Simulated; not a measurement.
# Charge state −1 of Mn_B in BP (F-43m), part 2 of 2

Wanted: the geometry of Mn_B at charge −1 in BP (F-43m), and the states that it brings. We take a cell of 54 host atoms with 1 B taken out and 1 Mn put in.

Plane-wave PAW DFT, r2SCAN; relaxation and single points of a defect supercell at fixed charge in a uniform background.

So far: The starting structure; Geometry, r2SCAN.

## (3) Levels and charges at this geometry

Level of this step: plane-wave PAW DFT, r2SCAN; single point of a charged defect supercell on the structure relaxed with r2SCAN; PAW set soft_1.

This run also reports how far each state near the gap is spread, and the spin density at the nuclei.

qm1_M1.point/input.yaml

```yaml
crystal:
  checkpoint: "../qm1_M1.relax.run"
  host: checkpoint
total_charge: -1
basis:
  ecutwfc: 500
  xc_grid: 2
hamiltonian:
  xc: r2scan
  pseudopotentials: { kind: paw, paw: { folder: soft_1 } }
kpoints:
  mp_grid: { grid: [2, 2, 2], shift: [0.5, 0.5, 0.5] }
magnetization:
  spin_polarized: true
  initial_magnetization: 1
  spin_locking: { lock_magnetization: hard }
scf:
  occupations: { method: fixed }
  max_iter: 80
output:
  forces: true
  eigenvalues: true
  charged_corrections:
    epsilon: 9.31
    static_epsilon: 9.42
    defect_position: [0.666667, 0.333333, 0.666667]
  eigenstates: { localisation: true }
  populations: true
  efg: {}
checkpoint:
  read: "../qm1_M1.relax.run"
  write: "../qm1_M1.point.run"
  compress: false
  write_wavefunctions: false
  write_every: 100000
```

On the command line:

```console
$ dft run input.yaml --threads 4 --pin off --max-ram 7536MiB --backend cpu --events-out ev --progress --plain --runs-dir out
```

Numbers of over 12 decimals in the logs are rounded to 6 here.

Log:

```text
[...]
crystal.checkpoint: the structure is that of <dir>, a `relax` run, at its step 4: its result, under r2scan at a charge of -1 e; 54 atoms read, 1 with a starting moment; crystal.structure_sha256 for this input is
[...]
Crystal: 54 atoms, lattice volume = 630.129 Å³
Basis set: ecut = 500 eV, 16049 PW (Γ), exchange–correlation on 144×144×144 points (8 copies of the dense FFT grid, shifted against one another)
Bands: 169, of which v1, the nominal top of the filled ones, is band 115 counted from 1 (114 counted from 0)
Symmetry: 1 space group operations
[...]
k-points: 4 of 8 (time reversal used)
[...]
Stability of the state it starts from, as read at its close in the collinear treatment: not read, because the mixer in use, unlike msr1, does not test its closes by its own steps (another_mixer); its run was given moments
Starting moments: Σ|m| = 1 μB on 1 of 54 sites; this step starts from the density that it was given
[...]
SCF iter   2: F=-28484.076335 eV  HF=-28484.076335 eV  |F-HF|=3.84e-8  |Δ(HF+E_count)|=   2.16e-8  Δρ=7.61e-7 (↑7.61e-7 ↓6.11e-7)  dr2=4.53e-9  dr2_τ=4.41e-11  dr2_m=1.04e-9  M=1.000 μB ∫|m|=1.218 μB  ethr=2.41e-12  ⟨swp⟩=1.4  Hψ=3291  notcnv=0
SCF 1 converged in 2 iterations: F = -28484.076335 eV  dr2 = 4.53e-9
[...]
this state was not tested for a lower state beside it, because the mixer in use, unlike msr1, does not test its closes by its own steps (another_mixer; see scf.mixing.algorithm and scf.lower_state_search)
SCF converged after 2 iterations
Magnetization: 1.0000 μB (115.0000 up, 114.0000 down)
Absolute magnetization: 1.2227 μB (∫|ρ↑−ρ↓|, with the PAW one-centre terms)
[...]
Per-site moments (μB) at R_I (Å): [(0.000375924, 0.810026), (0.0039974, 0.799404), (0.000744443, 0.810062), [... 51 left out ...]
Free energy (F): -28484.076335 eV
[...]
Internal energy: -28484.076335 eV  (E = F + TS)
E sigma→0 (E₀):  -28484.076335 eV
Fermi energy:    10.990568 (↑ 10.990568, ↓ 10.017583) eV
[...]
--- Forces (eV/Å), atoms counted from 1 ---
  atom   1  B     -0.00226757     0.00089815     0.00090117
  atom   2  P      0.00067415    -0.00163574     0.00206143
  [... 2 atoms left out ...]
  atom   5  B     -0.00217325    -0.00259731    -0.00364555
  [... 16 atoms left out ...]
  atom  22  P      0.00469281     0.00628184     0.00255709
  [... 1 atom left out ...]
  atom  24  P     -0.00491580    -0.00704979    -0.00140442
  [... 3 atoms left out ...]
  atom  28  P      0.00035397    -0.00225624    -0.00322435
  atom  29  B     -0.00991266    -0.00296171    -0.00483432
  [... 7 atoms left out ...]
  atom  37  B     -0.00015311    -0.00044527     0.00223739
  [... 2 atoms left out ...]
  atom  40  P     -0.00223261    -0.00055644    -0.00316568
  atom  41  B     -0.00204889    -0.00539279    -0.00418943
  [... 3 atoms left out ...]
  atom  45  B     -0.00416914    -0.00141144    -0.00594091
  [... 1 atom left out ...]
  atom  47  Mn     0.00861381     0.01143764     0.01608220
  [... 7 atoms left out ...]
  max |Σ_I F_I| component: 3.93e-3 eV/Å
--- PAW observables at the nuclei: V_zz in 10²¹ V/m², potentials from the cell's mean, atoms counted from 1 ---
  [... 8 lines on atoms farther from the defect left out ...]
  atom   5  B  V_zz =    +0.141936   η = 0.9736   by run symmetry: allowed
            electrostatic potential = -326.227622 V   contact ρ = 485.206283 e/Å³   contact ρ_s (e/Å³): all electrons +0.037785, valence +0.034263
  [... 32 lines on atoms farther from the defect left out ...]
  atom  22  P  V_zz =    -5.803788   η = 0.0014   by run symmetry: allowed
[...]
atom  24  P  V_zz =    -6.046485   η = 0.0544   by run symmetry: allowed
[...]
atom  28  P  V_zz =    -6.036450   η = 0.0549   by run symmetry: allowed
[...]
atom  29  B  V_zz =    -0.168903   η = 0.4349   by run symmetry: allowed
[...]
atom  37  B  V_zz =    +0.140470   η = 0.9684   by run symmetry: allowed
[...]
atom  40  P  V_zz =    -6.032366   η = 0.0556   by run symmetry: allowed
[...]
atom  41  B  V_zz =    -0.169608   η = 0.4424   by run symmetry: allowed
[...]
atom  45  B  V_zz =    -0.169748   η = 0.4440   by run symmetry: allowed
[...]
atom  47  Mn V_zz =    +1.633606   η = 0.0261   by run symmetry: allowed
[...]
--- Charged-cell corrections in eV (Makov–Payne, q = -1.000 e, ε = 9.310 of the electrons, 9.420 with the ions) ---
[...]
E_corr1          = +0.260537  (monopole, q²α_M/2εL)
  F Makov-Payne    = n/a  (the rows are of the electrons' constant alone; dft place-levels tells what screens the charge)
[...]
--- Band table (eV; the first three rows and the last of 8) ---
[...]
[... further k-points left out ...]
--- Löwdin populations: 54 sites ---
  site symbol       q [e]    m [muB]
     0      B      3.6435     0.0012
     1      P      4.2927     0.0138
  [... 2 atoms left out ...]
     4      B      3.6714     0.0077
  [... 16 atoms left out ...]
    21      P      4.5293    -0.0126
  [... 1 atom left out ...]
    23      P      4.5436    -0.0139
  [... 3 atoms left out ...]
    27      P      4.5432    -0.0143
    28      B      3.6699     0.0078
  [... 7 atoms left out ...]
    36      B      3.6714     0.0076
  [... 2 atoms left out ...]
    39      P      4.5431    -0.0145
    40      B      3.6698     0.0078
  [... 3 atoms left out ...]
    44      B      3.6699     0.0078
  [... 1 atom left out ...]
    46     Mn     14.6900     0.7578
  [... 7 atoms left out ...]
  spilling = 0.008967 (of n_electrons = 229.000000)
```

Wall time 71 s (4 threads of Arm Neoverse V1, shared host); peak memory 3.1 GiB.

States next to the filling edge at the first k-point, on the run's own zero (eigenstates.tsv). The participation number counts the atoms that a state is spread over, of 54; bands count from 0.

```
spin  band  energy (eV)  occupation  participation  largest share on  share
down   108        8.334        1.00           23.3              Mn47   0.15
down   109        8.427        1.00           29.7              Mn47   0.13
down   110        9.058        1.00           43.6              Mn47   0.08
down   111        9.058        1.00           43.5              Mn47   0.08
down   112        9.746        1.00            2.3              Mn47   0.65
down   113        9.747        1.00            2.3              Mn47   0.65
down   114       11.197        0.00           28.5              Mn47   0.14
down   115       11.362        0.00           49.9               P48   0.03
down   116       11.362        0.00           49.9               P16   0.03
down   117       11.548        0.00           24.6              Mn47   0.16
down   118       11.591        0.00           47.3               P46   0.03
  up   109        8.332        1.00           40.8              Mn47   0.09
  up   110        8.973        1.00           45.0              Mn47   0.06
  up   111        8.973        1.00           45.0              Mn47   0.06
  up   112        9.436        1.00            2.2              Mn47   0.67
  up   113        9.436        1.00            2.2              Mn47   0.67
  up   114       10.991        1.00            8.9              Mn47   0.30
  up   115       11.340        0.00           48.4              Mn47   0.04
  up   116       11.340        0.00           48.6              Mn47   0.04
  up   117       11.416        0.00           39.6              Mn47   0.09
  up   118       11.441        0.00            9.6              Mn47   0.28
  up   119       11.444        0.00            9.6              Mn47   0.28
```

Under r2SCAN at the first k-point of a 2×2×2 shifted mesh, the highest filled state is spin up, spread over 9 of 54 atoms, and the lowest empty one, 0.21 eV above it, is spin down, spread over 29 of 54 atoms.

Löwdin populations of the atoms near the centre, and their excess over far atoms of the same element, which can also hold differences between inequivalent host sites (the log counts sites from 0):

```
atom  distance from the centre (Å)  electrons  excess
Mn47                          0.02     14.690       -
 P22                          2.07      4.529   0.226
 P40                          2.09      4.543   0.240
 P24                          2.10      4.544   0.240
 P28                          2.10      4.543   0.240
 B41                          3.22      3.670   0.025
  B5                          3.23      3.671   0.027
 B45                          3.23      3.670   0.025
```

The largest moments in the atoms' spheres: Mn47 0.61, P40 -0.01, P28 -0.01, P24 -0.01, P22 -0.01, P32 0.00 μB.

Contact couplings A = (2/3) μ0 ge μB gN μN ρs / (2S h), for each element's most abundant magnetic isotope:

```
atom  isotope  distance from the centre (Å)  contact spin density (e/Å³)  A (MHz)
 P32      31P                          4.94                        0.367     98.6
  P2      31P                          4.94                        0.367     98.4
 P16      31P                          4.94                        0.366     98.1
 P40      31P                          2.09                       -0.340    -91.3
 P28      31P                          2.10                       -0.340    -91.3
 P24      31P                          2.10                       -0.340    -91.1
 P22      31P                          2.07                       -0.312    -83.7
 P20      31P                          4.94                        0.186     50.0
 P34      31P                          4.94                        0.184     49.4
  P4      31P                          4.94                        0.184     49.3
```

From the caveats of place-levels on the r2SCAN run of this state at a 2×2×2 shifted mesh, each cut to its opening words:

- charge −1 (1 μB): a band-filling correction moves a carrier to the host's band edge, which changes its energy by -0.058 eV
- charge −1 (1 μB): its alignment with the host at atomic sites is doubtful: the mean over the far sites moves by +0.1072 eV from their farther parts to their nearer, more than [...]
- charge −1 (1 μB): flagged: stability check not made

## (4) Results

| Item | Value |
| --- | --- |
| charge | −1 |
| total moment | 1.00 μB, locked in the input |
| energy gained in the first finished relaxation of this state as set up | 2.45 eV, from the randomly displaced start |
| largest displacement from the ideal sites | 0.13 Å |
| neighbours of Mn47 | P 2.09, P 2.09, P 2.09, P 2.09, B 3.21, B 3.22, B 3.22, B 3.23, B 3.23, B 3.23, B 3.23, B 3.23, B 3.23, B 3.24 Å |
| move of Mn47 off its site | 0.02 Å |
| highest filled state at the first k-point | spin up, spread over 9 of 54 atoms |
| lowest empty state at the first k-point | 0.21 eV above it, spin down, spread over 29 of 54 atoms |
| largest moment in an atom's sphere | 0.61 μB on Mn47 |

**Reading.** At charge −1 the cell relaxes by 2.45 eV from its start (a figure that depends in part on that start) in its first finished relaxation; after the last one (r2SCAN) atoms stand up to 0.13 Å from the ideal sites; at the first k-point the highest filled state is spread over 9 of 54 atoms and the lowest empty one lies 0.21 eV above it. place-levels (r2SCAN) holds charge −1 at 1 μB (lowest), 5 μB (0.13 eV over the lowest) and 3 μB (0.38 eV over the lowest), and puts (0/−1) at 1.42 eV (with band filling) (no change of the lowest state) and (−1/−2) at 1.41 eV (with band filling) (no change of the lowest state) above the valence top, with a gap of 1.41 eV. The energy fell by 2.452 eV from the randomly displaced start; against the sites as typed, P24 ends farthest off, by 0.13 Å, once the mean shift is taken out. Against a neutral run at the same places, place-levels reads the difference in charge as narrow (1.30 Å where it is widest against the cell, wide from 1.36 Å); the carrier so read can be that of either run. Under r2SCAN at a 2×2×2 shifted mesh, the place-levels run that reads this state adds a band-filling term of -0.06 eV, which it does where it finds carriers beyond a band edge of the host. What this leaves open: r2SCAN makes the gap too small and tends to spread out bound carriers.

[Logs are printed without paths, hosts, clocks, repeated set-up lines and the standing remarks that a program may print on its own settings, such as how far it seeks lower states.]

[Hosts, paths, dates, database ids (printed as entryN), source tags and the programs' standing remarks are cut or masked in the printed files.]

[A defect's name tells the site on which it was built; relaxed atoms can leave that site.]

[For some hosts the program warned that the k-mesh of the response run may be too coarse for force constants and the static dielectric constant; such warnings are not shown here.]
